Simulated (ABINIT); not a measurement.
**Ag3SI (Pm-3m): G0W0 with and without spin-orbit coupling**

Aim: spinor G0W0 for Ag3SI (Pm-3m) beside the scalar-relativistic result.

Program: ABINIT 10.8.3. Level of theory: PBEsol and many-body steps on it, plane waves. Results are calculated unless marked as measured.

Most raw output is cut from this account.

**1. Starting point**

The structure is cubic, space group Pm-3m (No. 221). The conventional cell has a = 4.890 Å, b = 4.890 Å, c = 4.890 Å, α = 90.00°, β = 90.00°, γ = 90.00°. Ag has 2 S at 2.45 Å and 4 I at 3.46 Å and 8 Ag at 3.46 Å nearest. Nearest to S lie 6 Ag at 2.45 Å. Nearest to I lie 12 Ag at 3.46 Å. Farther neighbours and most contacts between anions are not listed.

Coordinates:

```cif
data_structure
_symmetry_space_group_name_H-M 'Pm-3m'
_symmetry_Int_Tables_number 221
_cell_length_a 4.8900
_cell_length_b 4.8900
_cell_length_c 4.8900
_cell_angle_alpha 90.000
_cell_angle_beta 90.000
_cell_angle_gamma 90.000
_cell_volume 116.93
loop_
_atom_site_label
_atom_site_type_symbol
_atom_site_symmetry_multiplicity
_atom_site_Wyckoff_symbol
_atom_site_fract_x
_atom_site_fract_y
_atom_site_fract_z
_atom_site_occupancy
Ag1 Ag 3 c 0.50000 0.50000 0.00000 1
S1 S 1 b 0.50000 0.50000 0.50000 1
I1 I 1 a 0.00000 0.00000 0.00000 1
```

The cell and positions come from the Crystallography Open Database and are kept as given unless a step says otherwise. Spin-orbit coupling is left out unless a step names it.

**2. Empty states on the mesh, 2×2×2 mesh, 100 bands**

This step: ABINIT 10.8.3; DFT, PBEsol, plane waves, norm-conserving pseudopotentials.

The sums over transitions need many empty states on a uniform mesh; this step solves for them.

Contents of run.abi:

```
acell 3*1.0 Angstrom
rprim 
  4.890000000000 0.000000000000 0.000000000000
  0.000000000000 4.890000000000 0.000000000000
  0.000000000000 0.000000000000 4.890000000000
ntypat 3
znucl 47 16 53
natom 5
typat 1 1 1 2 3
xred 
  0.500000000000 0.500000000000 0.000000000000
  0.000000000000 0.500000000000 0.500000000000
  0.500000000000 0.000000000000 0.500000000000
  0.500000000000 0.500000000000 0.500000000000
  0.000000000000 0.000000000000 0.000000000000
pp_dirpath "pseudos"
pseudos "Ag.upf, S.upf, I.upf"
ecut 37
ngkpt 2 2 2
nshiftk 1
shiftk 0 0 0
kptopt 1
chksymbreak 0
iscf -2
irdden 1
istwfk *1
nband 100
nbdbuf 8
tolwfr 1e-09
nstep 60
prtvol 0
indata_prefix "in"
outdata_prefix "out"
tmpdata_prefix "tmp"
```

Launch:

```bash
> OMP_NUM_THREADS=1 mpirun -n 4 abinit run.abi > log
```

Elapsed: 34 s, on 4 MPI ranks of Arm Neoverse V1, shared host; peak memory 0.38 GiB.

This step gave:

- gap: 0.6743 eV
- k of the valence top: 0.5, 0.5, 0
- k of the conduction bottom: 0, 0, 0
- least direct gap: 0.9045 eV
- k points computed: 4
- lowest point of the top converged band, above the valence top: 29.79 eV

On this mesh the gap is 0.674 eV.

The density comes from a self-consistent run that is not shown.

**3. Screening, 2×2×2 mesh, 92 bands, screening to 98 eV**

The RPA dielectric matrix is built and inverted for each q.

This step: RPA screening on PBEsol, plane waves, norm-conserving pseudopotentials.

run.abi: that of step 2 with these lines changed.

```diff
@@ -23,10 +23,11 @@
 chksymbreak 0
-iscf -2
-irdden 1
 istwfk *1
-nband 100
-nbdbuf 8
-tolwfr 1e-09
-nstep 60
-prtvol 0
+occopt 1
+irdwfk 1
+optdriver 3
+nband 92
+ecuteps 3.6
+inclvkb 0
+awtr 1
+symchi 1
 indata_prefix "in"
```

Wall time 11 s (4 MPI ranks); peak memory 1 GiB.

Numbers from this step:

```
ε∞ with local fields, on this mesh, along the program's q direction : 22.06
the same without local fields                                       : 23.57
plasma frequency                                                    : 28.73 eV
plane waves in the screening matrix                                 : 251
```

Local fields lower ε∞ by 6 %. On a Γ-centred mesh this coarse the value itself is usually too large, while a short band sum pulls it down.

**4. Scalar-relativistic**

The self-energy is evaluated for the states that the input lists, and the levels follow from it, in one-shot runs by the linearised quasiparticle equation.

This step: G0W0 on PBEsol, plane waves, norm-conserving pseudopotentials.

run.abi: that of step 3 with these lines changed.

```diff
@@ -26,8 +26,17 @@
 irdwfk 1
-optdriver 3
+optdriver 4
 nband 92
+gwcalctyp 0
+ecutsigx 37
+symsigma 1
+nkptgw 2
+kptgw 
+  0.5000000000 0.5000000000 0.0000000000
+  0.0000000000 0.0000000000 0.0000000000
+bdgw 
+  34 37
+  33 38
 ecuteps 3.6
-inclvkb 0
-awtr 1
-symchi 1
+irdscr 1
+ppmodel 1
 indata_prefix "in"
```

Run time: 8.6 s. Hardware: 4 MPI ranks; peak memory 1.1 GiB.

Numbers from this step:

- G0W0 gap on the points computed: 1.395 eV
- starting gap on the mesh: 0.6743 eV
- k of the valence top: 0.5, 0.5, 0
- k of the conduction bottom: 0, 0, 0
- Z at the valence top: 0.79
- Z at the conduction bottom: 0.799
- least direct G0W0 gap on the computed points: 1.648 eV

The gap on the mesh goes from 0.67 eV to 1.40 eV, a correction of +0.72 eV.

**5. Empty states on the mesh, 2×2×2 mesh, 202 bands**

This step: DFT, PBEsol with spin-orbit coupling, plane waves, norm-conserving pseudopotentials.

run.abi: that of step 4 with these lines changed.

```diff
@@ -18,2 +18,3 @@
 ecut 37
+nspinor 2
 ngkpt 2 2 2
@@ -23,20 +24,10 @@
 chksymbreak 0
+iscf -2
+irdden 1
 istwfk *1
-occopt 1
-irdwfk 1
-optdriver 4
-nband 92
-gwcalctyp 0
-ecutsigx 37
-symsigma 1
-nkptgw 2
-kptgw 
-  0.5000000000 0.5000000000 0.0000000000
-  0.0000000000 0.0000000000 0.0000000000
-bdgw 
-  34 37
-  33 38
-ecuteps 3.6
-irdscr 1
-ppmodel 1
+nband 202
+nbdbuf 18
+tolwfr 1e-09
+nstep 60
+prtvol 0
 indata_prefix "in"
```

It took 4 min on 4 MPI ranks; peak memory 0.63 GiB; 16 min of CPU time.

This step gave:

```
gap                                                           : 0.4917 eV
k of the valence top                                          : 0.5, 0.5, 0
k of the conduction bottom                                    : 0, 0, 0
least direct gap                                              : 0.7132 eV
k points computed                                             : 4
lowest point of the top converged band, above the valence top : 29.60 eV
```

On this mesh the gap is 0.492 eV.

The density comes from a self-consistent run that is not shown, made with spin-orbit coupling and fully relativistic files.

**6. Screening, 2×2×2 mesh, 184 bands, screening to 98 eV**

This step: RPA screening on PBEsol with spin-orbit coupling, plane waves, norm-conserving pseudopotentials.

run.abi: that of step 5 with these lines changed.

```diff
@@ -24,10 +24,11 @@
 chksymbreak 0
-iscf -2
-irdden 1
 istwfk *1
-nband 202
-nbdbuf 18
-tolwfr 1e-09
-nstep 60
-prtvol 0
+occopt 1
+irdwfk 1
+optdriver 3
+nband 184
+ecuteps 3.6
+inclvkb 0
+awtr 1
+symchi 1
 indata_prefix "in"
```

It took 86 s on 4 MPI ranks; peak memory 3 GiB; 5.8 min of CPU time.

This step gave:

* ε∞ with local fields, on this mesh, along the program's q direction: 26.20
* the same without local fields: 27.93
* plasma frequency: 28.73 eV
* plane waves in the screening matrix: 251

**7. With spin-orbit coupling**

This step: G0W0 on PBEsol with spin-orbit coupling, plane waves, norm-conserving pseudopotentials.

run.abi: that of step 6 with these lines changed.

```diff
@@ -27,8 +27,17 @@
 irdwfk 1
-optdriver 3
+optdriver 4
 nband 184
+gwcalctyp 0
+ecutsigx 37
+symsigma 0
+nkptgw 2
+kptgw 
+  0.5000000000 0.5000000000 0.0000000000
+  0.0000000000 0.0000000000 0.0000000000
+bdgw 
+  67 74
+  67 76
 ecuteps 3.6
-inclvkb 0
-awtr 1
-symchi 1
+irdscr 1
+ppmodel 1
 indata_prefix "in"
```

It took 72 s on 4 MPI ranks; peak memory 2.7 GiB.

This step gave:

```yaml
g0w0_gap_on_the_points_computed: 1.192 eV
starting_gap_on_the_mesh: 0.4917 eV
k_of_the_valence_top: 0.5, 0.5, 0
k_of_the_conduction_bottom: 0, 0, 0
z_at_the_valence_top: 0.79
z_at_the_conduction_bottom: 0.798
least_direct_g0w0_gap_on_the_computed_points: 1.434 eV
```

Against G0W0 in ABINIT (2×2×2 mesh, 92 bands, screening to 98 eV, Godby-Needs plasmon pole), the gap moves by −0.203 eV.

**8. Side by side**

Times are wall times on 4 MPI ranks of Arm Neoverse V1, shared host, good to a factor of about two. A run's time includes the screening step that it read.

```tsv
run	mesh	bands	screening cutoff (eV)	DFT gap (eV)	gap on the mesh (eV)	direct (eV)	ε∞ used	time
scalar-relativistic	2×2×2	92	98	0.674	1.395	1.648	22.06	20 s
with spin-orbit coupling	2×2×2	184	98	0.492	1.192	1.434	26.20	2.6 min
```

**9. Summary of results**

```
scalar-relativistic      : 1.395 eV
with spin-orbit coupling : 1.192 eV
known limits             : not at the basis limit; mesh may overstate the screening; screening head approximate; d shell near the gap, gap tends to lie low; no spin-orbit coupling in some runs; coarse k mesh
```

In words: With spin-orbit coupling: −0.203 eV against scalar-relativistic, −0.183 eV of it in the start. Bands and cutoff are finite, so the gap is not at the basis limit. The miss can reach some tenths of an eV and take either sign; the mesh is an error of its own. In the G0W0 runs levels were corrected at 2 k points alone, so a gap called «on the mesh» is the least over those, and an edge elsewhere would be missed. The 2×2×2 mesh is coarse for this cell, which bears on the long-range parts of exchange and screening. For the PBEsol+SOC start: The RPA ε∞ on this mesh reaches over 25; with a narrow direct gap a coarse mesh can overstate it, and the correction is then too small. The long-wavelength limit of the screening leaves out the non-local commutator, which shifts ε∞. A d shell, filled or nearly so, lies near the gap. One-shot GW converges very slowly in bands there, not always from below, and on a semilocal start the gap tends to come out low; starts rich in exact exchange can overshoot instead.

[Paths, hosts, dates, memory and timing lines, banners, echoed tables and standing remarks are left out of the program output.]

[Logs are printed without paths, hosts, clocks, repeated set-up lines and the standing remarks that a program may print on its own settings, such as how far it seeks lower states.]

[Runs of the session that timed out or met a known fault of the program may be left out.]

[Hosts, paths, dates, database ids (printed as entryN), source tags and the programs' standing remarks are cut or masked in the printed files.]

[G0W0 gaps are taken among the corrected bands and points alone; a level outside them can change the order at an edge.]

[Where the unnamed code stands beside ABINIT at settings called matched, ABINIT's density can come from a denser mesh and the files from another edition; pairs whose starting gaps differed by over 0.03 eV were left out, so agreement reads better than it is.]
